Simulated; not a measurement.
The system is PbO (Litharge), space group P4/nmm.

The structure is tetragonal, space group P4/nmm (No. 129). The conventional cell has a = 3.990 Å, b = 3.990 Å, c = 5.010 Å, α = 90.00°, β = 90.00°, γ = 90.00°. Pb has 4 O at 2.33 Å nearest. Nearest to O lie 4 Pb at 2.33 Å. Farther neighbours and most contacts between anions are not listed.

```yaml
crystal:
  lattice:
    - [3.99000, 0.00000, 0.00000]
    - [0.00000, 3.99000, 0.00000]
    - [0.00000, 0.00000, 5.01000]
  atoms:
    - { symbol: Pb, position: [0.50000, 0.00000, 0.76000] }
    - { symbol: Pb, position: [0.00000, 0.50000, 0.24000] }
    - { symbol: O, position: [0.50000, 0.50000, 0.00000] }
    - { symbol: O, position: [0.00000, 0.00000, 0.00000] }
```

Computed with an electronic-structure code: DFT, PBE, plane-wave PAW, default files, scalar-relativistic, independent-particle optical response without local fields. Settings: response mesh 8×8×8, line width 0.15 eV, cutoff 360 eV, fixed occupations. Excitons and phonon-assisted transitions are missing, and so are local fields; PBE gaps are as a rule too small, which pulls the onset down and ε∞ up, while the missing spin-orbit coupling works the other way with such heavy atoms.

The database entry behind the starting cell differs from later determinations by our own check (an axis about 0.4 % long against later determinations), so it need not match the best structure at ambient conditions.

**Question.** Predict the Im ε against photon energy.

Light drives vertical transitions, so the absorption sets in only above the least direct gap, 2.11 eV, apart from the broadening. The Im ε (E ∥ x or y) has its highest peak at 3.8 eV. It passes 3 % of its top at 2.25 eV.

The Im ε has structure finer than the step of the table below, so its rows give means over 0.5 eV, whole bins alone (the curve runs from 0 to 15 eV). Peaks (eV: height): E ∥ x or y 3.80: 15.2; E ∥ z 4.45: 14.8, 7.05: 6.72.

Im ε against photon energy; means over each step:

```
photon energy (eV)  E ∥ x or y   E ∥ z
               1.5           0       0
               2.0       0.147  0.0102
               2.5       0.901    1.07
               3.0        3.44    3.11
               3.5        10.4    6.27
               4.0        14.0    9.73
               4.5        11.0    13.2
               5.0        6.91    7.51
               5.5        5.82    5.73
               6.0        5.79    5.07
               6.5        6.49    4.40
               7.0        4.70    6.32
               7.5        2.98    4.24
               8.0        2.41    2.26
               8.5        2.69    1.78
               9.0        2.57    1.63
               9.5        2.36    1.58
              10.0        3.00    2.07
              10.5        2.42    2.64
              11.0        1.56    2.55
              11.5        1.11    1.59
              12.0       0.889    1.10
              12.5       0.842   0.982
              13.0       0.846   0.986
              13.5       0.993   0.652
              14.0        1.06   0.621
              14.5        1.49    1.02
```

Cost of the run (SCF and optical response, PBE, PbO, 4 atoms, k-mesh 6×6×5, cutoff 360 eV, dense mesh 8×8×8): 17 s of wall time on 4 threads of Arm Neoverse V2, shared host.

[Logs are printed without paths, hosts, clocks, repeated set-up lines and the standing remarks that a program may print on its own settings, such as how far it seeks lower states.]

[Hosts, paths, dates, database ids (printed as entryN), source tags and the programs' standing remarks are cut or masked in the printed files.]
